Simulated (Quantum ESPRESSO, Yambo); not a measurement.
# Quasiparticle band gap of diamond from the self-energy at the two band edges

## What is wanted

Models of diamond power devices and electron emitters need the fundamental gap: the energy needed to remove an electron from the valence-band top less the energy released on adding one at the conduction-band bottom. In diamond these edges lie at different wave vectors, so the gap is indirect. A PBE calculation gives a difference of Kohn-Sham levels, which is not this energy and is usually much too small. The $G_0W_0$ correction supplies the missing electron addition and removal physics, but for ions held fixed.

## From the quasiparticle equation to a shift

Let $h_0$ hold the kinetic energy, the ionic potential and the Hartree potential. The quasiparticle and Kohn-Sham equations are

$$
h_0\psi(\mathbf r)+\int\Sigma(\mathbf r,\mathbf r';E)\,\psi(\mathbf r')\,d\mathbf r'=E\,\psi(\mathbf r),\qquad
(h_0+V^{xc})\,\phi=\varepsilon\,\phi .
$$

The first approximation replaces $\psi$ by the normalised Kohn-Sham orbital $\phi$. Projecting on $\phi$ and using $\langle h_0\rangle=\varepsilon-\langle V^{xc}\rangle$ gives, to first order in $\Sigma-V^{xc}$,

$$
E=\varepsilon+\langle\Sigma(E)-V^{xc}\rangle .
$$

The second approximation is $\Sigma(E)\approx\Sigma(\varepsilon)+(E-\varepsilon)\Sigma'$. Collecting the terms in $E-\varepsilon$,

$$
E=\varepsilon+Z\Delta,\qquad \Delta=\Sigma^x+\Sigma^c-V^{xc},\qquad Z=\frac{1}{1-\Sigma'} ,
$$

where the symbols now stand for matrix elements taken at $\varepsilon$.

The third approximation is the $GW$ form of the self-energy, built from PBE levels and orbitals:

$$
\Sigma(E)=\frac{i}{2\pi}\int d\omega'\,e^{i\omega'\eta}\,G_0(E+\omega')\,W_0(\omega'),\qquad \eta\to0^+ .
$$

Energies and frequencies are in the same units here. The bare Coulomb part $v$ of $W_0$ does not depend on frequency. Closing the contour in the upper half-plane picks up only the occupied states:

$$
\Sigma^x_n=-\sum_m^{\rm occ}\iint\phi_n^*(\mathbf r)\phi_m(\mathbf r)\,v(\mathbf r-\mathbf r')\,\phi_m^*(\mathbf r')\phi_n(\mathbf r')\,d\mathbf r\,d\mathbf r' .
$$

For the screening part, take one plasmon pole at $\Omega$, with weights $B_{nm}\ge0$:

$$
W^c_{nm}(\omega')=B_{nm}\left[\frac{1}{\omega'-\Omega+i\eta}-\frac{1}{\omega'+\Omega-i\eta}\right].
$$

The same contour integration gives

$$
\Sigma^c_n(E)=\sum_m^{\rm occ}\frac{B_{nm}}{E-\varepsilon_m+\Omega}+\sum_m^{\rm empty}\frac{B_{nm}}{E-\varepsilon_m-\Omega}.
$$

The calculation uses such a pole for each pair of plane-wave components of the screening; the single pole shows the structure. Near the band edges the occupied terms push a level up and the empty terms push it down. Every term has a negative slope in $E$, so $\Sigma'<0$ and $0<Z<1$.

## Inputs

The cell is the measured one, and the starting structure was taken from the Crystallography Open Database.

| quantity | symbol | value | unit | origin |
| --- | --- | --- | --- | --- |
| origin of the cell | $\text{cell}$ | measured (diffraction) | – | structure |
| k-point mesh of the calculation | $\mathbf{k}$ | 10×10×10 | – | setting of the run |
| bands in the sums | $N_b$ | 37 | – | setting of the run |
| cutoff of the screening | $E^\chi$ | 177 | eV | setting of the run |
| frequency treatment | $\omega$ | Godby-Needs plasmon pole | – | setting of the run |
| k-point of the valence-band top (fractional) | $\mathbf{k}_v$ | (0, 0, 0) | – | computed [1] |
| Kohn-Sham level, valence-band top | $\varepsilon_v$ | 0 | eV | computed [1] |
| exchange self-energy, valence-band top | $\Sigma^x_v$ | −19.216 | eV | computed [1] |
| correlation self-energy at the Kohn-Sham level, valence-band top | $\Sigma^c_v$ | 1.740 | eV | computed [1] |
| exchange-correlation potential, valence-band top | $V^{xc}_v$ | −16.962 | eV | computed [1] |
| renormalisation factor, valence-band top | $Z_v$ | 0.832 | – | computed [1] |
| k-point of the conduction-band bottom (fractional) | $\mathbf{k}_c$ | (0, 0.4, 0.4) | – | computed [1] |
| Kohn-Sham level, conduction-band bottom | $\varepsilon_c$ | 4.229 | eV | computed [1] |
| exchange self-energy, conduction-band bottom | $\Sigma^x_c$ | −8.609 | eV | computed [1] |
| correlation self-energy at the Kohn-Sham level, conduction-band bottom | $\Sigma^c_c$ | −4.472 | eV | computed [1] |
| exchange-correlation potential, conduction-band bottom | $V^{xc}_c$ | −13.984 | eV | computed [1] |
| renormalisation factor, conduction-band bottom | $Z_c$ | 0.843 | – | computed [1] |
| Kohn-Sham gap along the band path (indirect) | $E_g^{path}$ | 4.190 | eV | computed [2] |

[1] Computed: Yambo 5.3.0, G0W0 on PBE, plane waves, norm-conserving pseudopotentials.

[2] Computed: Quantum ESPRESSO 7.5, DFT, PBE, plane waves, norm-conserving pseudopotentials.

## Working the gap

The Kohn-Sham gap on the mesh is

$$
E_g^{KS}=\varepsilon_c-\varepsilon_v=4.229-0=4.229\ \text{eV}.
$$

The corrections before renormalisation are

$$
\Delta_v=-19.216+1.740+16.962=-0.514\ \text{eV},
$$

$$
\Delta_c=-8.609-4.472+13.984=0.903\ \text{eV}.
$$

The valence edge moves down and the conduction edge up. With the renormalisation factors, the gap opens by

$$
\delta E_g=Z_c\Delta_c-Z_v\Delta_v=0.843\times0.903+0.832\times0.514=1.189\ \text{eV},
$$

$$
E_g^{GW}=4.229+1.189=5.418\ \text{eV}.
$$

To see what screening does, keep bare exchange alone. It has no energy dependence, so no factor $Z$ enters:

$$
E_g^x=4.229+(-8.609+13.984)-(-19.216+16.962)=11.86\ \text{eV}.
$$

The share of this opening that survives correlation and renormalisation is

$$
f=\frac{\delta E_g}{E_g^x-E_g^{KS}}=\frac{1.189}{11.86-4.229}=0.156 .
$$

The energy dependence also matters. At the valence edge,

$$
\Sigma'_v=1-\frac{1}{Z_v}=1-\frac{1}{0.832}=-0.202 ,
$$

which has the required sign. Setting both factors $Z$ to one would give

$$
E_g^{Z=1}=4.229+0.903+0.514=5.646\ \text{eV},
$$

or 0.228 eV more than the renormalised gap on the same mesh.

The mesh does not contain the exact conduction minimum, which lies on the line from $\Gamma$ to $X$. The band path samples that line at other points, and the lowest of them gives a Kohn-Sham gap of 4.190 eV. The exact minimum can still lie a little lower, between the points of the path; the "true band edges" in the table below are the edges found on the path. Carrying the shift over unchanged, as a scissors correction, gives

$$
E_g^{\rm final}=E_g^{path}+\delta E_g=4.190+1.189=5.379\ \text{eV}.
$$

This assumes that the correction hardly varies between the mesh point and the lowest point of the path. The two Kohn-Sham gaps differ by only 0.039 eV, so the error should be small beside the shift itself.

| step | symbol | value | unit |
| --- | --- | --- | --- |
| Kohn-Sham gap on the mesh | $E_g^{KS}$ | 4.229 | eV |
| unrenormalised correction, valence | $\Delta_v$ | −0.514 | eV |
| unrenormalised correction, conduction | $\Delta_c$ | 0.903 | eV |
| opening of the gap | $\delta E_g$ | 1.189 | eV |
| quasiparticle gap on the mesh | $E_g^{GW}$ | 5.418 | eV |
| gap with bare exchange alone | $E_g^x$ | 11.86 | eV |
| share of the exchange opening that survives | $f$ | 0.156 | – |
| slope of the self-energy at the valence edge | $\Sigma'_v$ | −0.202 | – |
| gap with Z set to one | $E_g^{Z=1}$ | 5.646 | eV |
| gap at the true band edges | $E_g^{\mathrm{final}}$ | 5.379 | eV |

## The answer and its doubt

| quantity | model | reference value | unit | model less reference |
| --- | --- | --- | --- | --- |
| fundamental gap, against measurement (experimental band gap used as input) | 5.379 | 5.47 (a) | eV | −0.091 (−1.7 %) |

(a) Measured: "Enhanced Electron Emission Performance and Air‐Surface Stability in ScO‐Terminated Diamond for Thermionic Energy Converters" (2024, PubMed Central 11600692); Literature experimental gap used as input, no source or temperature given; indirect gap of diamond.

The computed gap lies 0.091 eV below the reference. That reference is an experimental literature value used as an input in a 2024 study of diamond emitters, which gives neither its original source nor its temperature.

The two numbers do not describe quite the same quantity. A measured gap is lowered by zero-point and thermal motion of the atoms, while the computed one is for fixed ions. Diamond has light atoms, stiff bonds and strong coupling of the band edges to phonons, so this lowering is roughly a few tenths of an electronvolt. Including it would move the computed gap further below experiment. If the reference is an optical threshold without correction for exciton binding, the fundamental gap is higher still. The close hit therefore rests partly on a cancellation: the electronic gap is probably too small by a few tenths of an electronvolt, and the missing lattice effect hides most of that.

Two possible causes of an electronic gap that is too small can be named, but nothing here shows that either is at work:

- **PBE screening (net sign and size open).** Taken alone, the small PBE gap makes the crystal too polarisable, and correlation would then close too much of the exchange opening. But the response behind $W_0$ also leaves out the attraction between an excited electron and its hole, which makes the crystal too little polarisable. The two errors oppose each other. The tables hold no dielectric constant to set against a measured one, so they cannot tell whether $W_0$ is screened too strongly or too weakly.
- **Truncated sums (size and sign conjectured).** With 37 bands, high empty states are missing. For a given $W_0$, the pole formula shows that each missing state would lower both edges. Only the difference affects the gap, and its sign does not follow from the formula. The missing states are also absent from the polarisability, which weakens the screening in $W_0$ itself.

Linearisation is a minor matter: the level shifts are below 1 eV, while the plasmon energy that sets the curvature of $\Sigma^c$ is roughly 30 eV.

For a device model, the measured gap at the operating temperature is the better input. The computed value serves as a fixed-ion estimate with a doubt of a few tenths of an electronvolt, more likely low than high.

## What would improve it

The bands, screening cutoff and mesh should be raised together until the gap settles. Updating the levels in $G$ and $W$ would then show how much the PBE levels matter. To judge the screening itself, the response must also include the electron-hole attraction, and its dielectric constant must be compared with a measured one. An electron-phonon calculation would supply the lattice lowering. On the experimental side, the need is a gap with a stated temperature and a stated treatment of the exciton.

## What the hit says about diamond

Even in this wide-gap insulator, screening removes most of the gap opening produced by bare exchange. Diamond's electrons are therefore far from the unscreened limit. Its atoms cannot be treated as still at this accuracy either: their quantum motion shifts the gap by more than the apparent miss, so agreement at fixed ions does not show that the electronic part is right.

Measured cost of this study's runs, whether or not they are used above (PBE, C, 2 atoms, cutoff 74 Ry), all on 4 MPI ranks of Arm Neoverse V1, shared host:

| program | run | k-mesh | bands | wall time |
| --- | --- | --- | --- | --- |
| Quantum ESPRESSO's pw.x | SCF | 10×10×10 | – | 2.1 s |
| Quantum ESPRESSO's pw.x | bands at fixed density | – | – | 1.2 s |
| Quantum ESPRESSO's pw.x | states at fixed density | 10×10×10 | 37 | 2.9 s |

Each time is that of one step. Some steps read the files of earlier runs, which need not all be listed here.
